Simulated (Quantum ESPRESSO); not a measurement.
**CsSmCl3: magnetism against volume**

Wanted: the trend of the moments of CsSmCl3 with volume.

Program: Quantum ESPRESSO 7.5. Level of theory: PBE with U = 6 eV on Sm f (atomic projectors); plane waves with SSSP 1.3 efficiency PBE potentials, no spin-orbit coupling. Results are calculated unless marked as measured.

This is a report of a sequence of runs, with most program output left out.

## (1) The structure

Symmetry: Pm-3m, No. 221, cubic system. Conventional cell: a = 5.500 Å, b = 5.500 Å, c = 5.500 Å, α = 90.00°, β = 90.00°, γ = 90.00°. Nearest to Cs lie 12 Cl at 3.89 Å. Sm has 6 Cl at 2.75 Å nearest. Nearest to Cl lie 2 Sm at 2.75 Å and 4 Cs at 3.89 Å. Farther neighbours and most contacts between anions are not listed.

The cell comes from Materials Project 2023-11-01, a database of computed structures, and need not be the stable phase.

## (2) Volume 0.94, ferro +

All lengths scale alike; the factor is that of the volume. Atoms keep their fractional places. Seeded atoms are those given a starting moment.

Contents of pw.in:

```
&CONTROL
  calculation = 'scf'
  prefix = 'pwscf'
  outdir = './tmp'
  pseudo_dir = './pseudo'
  disk_io = 'nowf'
  tprnfor = .true.
  tstress = .true.
/
&SYSTEM
  ibrav = 0
  celldm(1) = 8
  nat = 5
  ntyp = 3
  ecutwfc = 50
  ecutrho = 400
  nbnd = 35
  occupations = 'smearing'
  smearing = 'fd'
  degauss = 0.00734986
  nspin = 2
  starting_magnetization(1) = 0
  starting_magnetization(2) = 0.3125
  starting_magnetization(3) = 0
/
&ELECTRONS
  conv_thr = 1d-08
  electron_maxstep = 150
  mixing_beta = 0.3
/
ATOMIC_SPECIES
Cs    132.9055 Cs_pbe_v1.uspp.F.UPF
Sm    150.3600 Sm.paw.z_16.atompaw.wentzcovitch.v1.2.upf
Cl     35.4500 cl_pbe_v1.4.uspp.F.UPF
CELL_PARAMETERS alat
   1.2726175873122    0.0000000000000    0.0000000000000
   0.0000000000000    1.2726175873122    0.0000000000000
   0.0000000000000    0.0000000000000    1.2726175873122
ATOMIC_POSITIONS crystal
Cs      0.0000000000    0.0000000000    0.0000000000
Sm      0.5000000000    0.5000000000    0.5000000000
Cl      0.0000000000    0.5000000000    0.5000000000
Cl      0.5000000000    0.5000000000    0.0000000000
Cl      0.5000000000    0.0000000000    0.5000000000
K_POINTS automatic
4 4 4 0 0 0
HUBBARD {atomic}
U Sm-4f 6.0000
```

The run is started by

```console
$ OMP_NUM_THREADS=1 mpirun -n 4 pw.x -nk 4 -in pw.in > pw.out
```

Run time: 2.6 min. Hardware: 4 MPI ranks of Arm Neoverse N1, shared host; peak memory 1.9 GiB.

Spin moment in the atom's sphere by atom:

```
atom  spin moment in the atom's sphere (μB)
 Cs1                                   0.01
 Sm2                                   5.74
 Cl3                                  -0.01
 Cl4                                  -0.01
 Cl5                                  -0.01
```

Numbers from this step:

```yaml
smearing_term_ts: 0.1748 eV
pressure: 5.633 GPa
magnetization: 6 μB
absolute_magnetization: 6.107 μB
final_state: ferromagnetic
```

## (3) Volume 0.94, no spin polarisation

pw.in: that of step 2 with these lines changed.

```diff
@@ -16,3 +16,3 @@
   ecutrho = 400
-  nbnd = 35
+  nbnd = 32
   occupations = 'smearing'
@@ -20,6 +20,2 @@
   degauss = 0.00734986
-  nspin = 2
-  starting_magnetization(1) = 0
-  starting_magnetization(2) = 0.3125
-  starting_magnetization(3) = 0
 /
```

Elapsed: 2.8 min, on 4 MPI ranks; peak memory 1.8 GiB.

Numbers from this step:

| Item | Value |
| --- | --- |
| smearing term TS | 0.4354 eV |
| pressure | 4.778 GPa |
| final state | non-magnetic (no spin polarisation) |

## (4) Volume 1.1, ferro +

pw.in: that of step 3 with these lines changed.

```diff
@@ -16,3 +16,3 @@
   ecutrho = 400
-  nbnd = 32
+  nbnd = 35
   occupations = 'smearing'
@@ -20,2 +20,6 @@
   degauss = 0.00734986
+  nspin = 2
+  starting_magnetization(1) = 0
+  starting_magnetization(2) = 0.3125
+  starting_magnetization(3) = 0
 /
@@ -31,5 +35,5 @@
 CELL_PARAMETERS alat
-   1.2726175873122    0.0000000000000    0.0000000000000
-   0.0000000000000    1.2726175873122    0.0000000000000
-   0.0000000000000    0.0000000000000    1.2726175873122
+   1.3410743764887    0.0000000000000    0.0000000000000
+   0.0000000000000    1.3410743764887    0.0000000000000
+   0.0000000000000    0.0000000000000    1.3410743764887
 ATOMIC_POSITIONS crystal
```

Elapsed: 2.7 min, on 4 MPI ranks; peak memory 2.2 GiB.

Read from the output:

- smearing term TS: 0.1826 eV
- pressure: 0.5595 GPa
- magnetization: 6 μB
- absolute magnetization: 6.1 μB
- final state: ferromagnetic
- largest moment: 5.819 μB

## (5) An input with a fault

One input was spoiled on purpose, to see how the program answers.

pw.in: that of step 4 with these lines changed.

```diff
@@ -11,3 +11,2 @@
   ibrav = 0
-  celldm(1) = 8
   nat = 5
@@ -27,3 +26,3 @@
   conv_thr = 1d-08
-  electron_maxstep = 150
+  electron_maxstep = 60
   mixing_beta = 0.3
@@ -34,7 +33,7 @@
 Cl     35.4500 cl_pbe_v1.4.uspp.F.UPF
-CELL_PARAMETERS alat
-   1.3410743764887    0.0000000000000    0.0000000000000
-   0.0000000000000    1.3410743764887    0.0000000000000
-   0.0000000000000    0.0000000000000    1.3410743764887
-ATOMIC_POSITIONS crystal
+CELL_PARAMETERS angstrom
+   5.4997940000    0.0000000000    0.0000000000
+   0.0000000000    5.4997940000    0.0000000000
+   0.0000000000    0.0000000000    5.4997940000
+ATOMIC_POSITIONS angstrom
 Cs      0.0000000000    0.0000000000    0.0000000000
```

It took 3 min on 4 MPI ranks; peak memory 2 GiB.

Residual by cycle:

cycle, log10 residual and a bar from the least value:
```
        1        3.6 ##############################
        2        2.5 ##########################
        4        1.0 #####################
        5        1.1 #####################
        6        0.5 ###################
        7        0.2 ##################
        9       -0.2 #################
       10       -0.6 ###############
       11       -1.3 #############
       12       -2.6 ########
       14       -3.4 #####
       15       -4.9
```

The run ended with an error.

After 15 cycles the residual stands at 1.4e-5, still falling.

The fault put into the input: positions in crystal units declared as angstrom.

## (6) All points

The runs not shown differ from these in the moved quantity alone.

States, by row:

```
volume        ferro +  no spin polarisation
  0.94  ferromagnetic          non-magnetic
  0.97  ferromagnetic          non-magnetic
     1  ferromagnetic          non-magnetic
  1.03  ferromagnetic          non-magnetic
  1.06  ferromagnetic          non-magnetic
   1.1  ferromagnetic          non-magnetic
```

Table of largest site moment, ferro + by volume:

```
volume (factor)  largest site moment, ferro + (μB)
         0.9400                               5.74
         0.9700                               5.76
         1.0000                               5.78
         1.0300                               5.79
         1.0600                               5.80
         1.1000                               5.82
```

Energy less that of the parallel start, no spin polarisation against volume:

```
volume (factor)  energy less that of the parallel start, no spin polarisation (meV a seeded atom)
         0.9400                                                                              8555
         0.9700                                                                              8577
         1.0000                                                                              8597
         1.0300                                                                              8615
         1.0600                                                                              8632
         1.1000                                                                             12962
```

Energy over the lowest against volume; values in meV an atom:

```
volume (factor)  ferro +  no spin polarisation
         0.9400     89.9                  1801
         0.9700     59.2                  1775
         1.0000     36.1                  1755
         1.0300     19.2                  1742
         1.0600     7.91                  1734
         1.1000        0                  2592
```

## (7) What came out

```json
{
 "moment, parallel start": "5.74 to 5.82 μB",
 "states met from these starts": "ferromagnetic"
}
```

What this shows: The moment of the parallel start goes from 5.74 μB at 0.94 to 5.82 μB at 1.1. The net moment of the cell goes from 6 to 6 μB. The radius of the spheres follows the nearest distance, so part of the change of the site moments is the spheres'. The energy against the spinless run jumps between two points, so runs change to another solution there. Only a parallel start was run beside the spinless one, so opposed or spiral orders, which may lie lower, are not probed. Open 4f shells have many stationary orbital fillings, so the state need not be the lowest, and spin-only moments miss the orbital part. Energies are free energies at an electronic temperature of 1160 K, which lowers moments and differences where the moments are itinerant. Degenerate orbitals of a corrected shell are partly filled. Whether a state of lower symmetry lies under this one was not tested; under a U it often does.

[Logs and program files are shortened in this print: banners, set-up blocks, solver, clock and traceback lines can be left out without a mark of their own.]

[Logs are printed without paths, hosts, clocks, repeated set-up lines and the standing remarks that a program may print on its own settings, such as how far it seeks lower states.]

[Hosts, paths, dates, database ids (printed as entryN), source tags and the programs' standing remarks are cut or masked in the printed files.]

[Where a cell is said to come from a database of computed structures, the database is the Materials Project.]
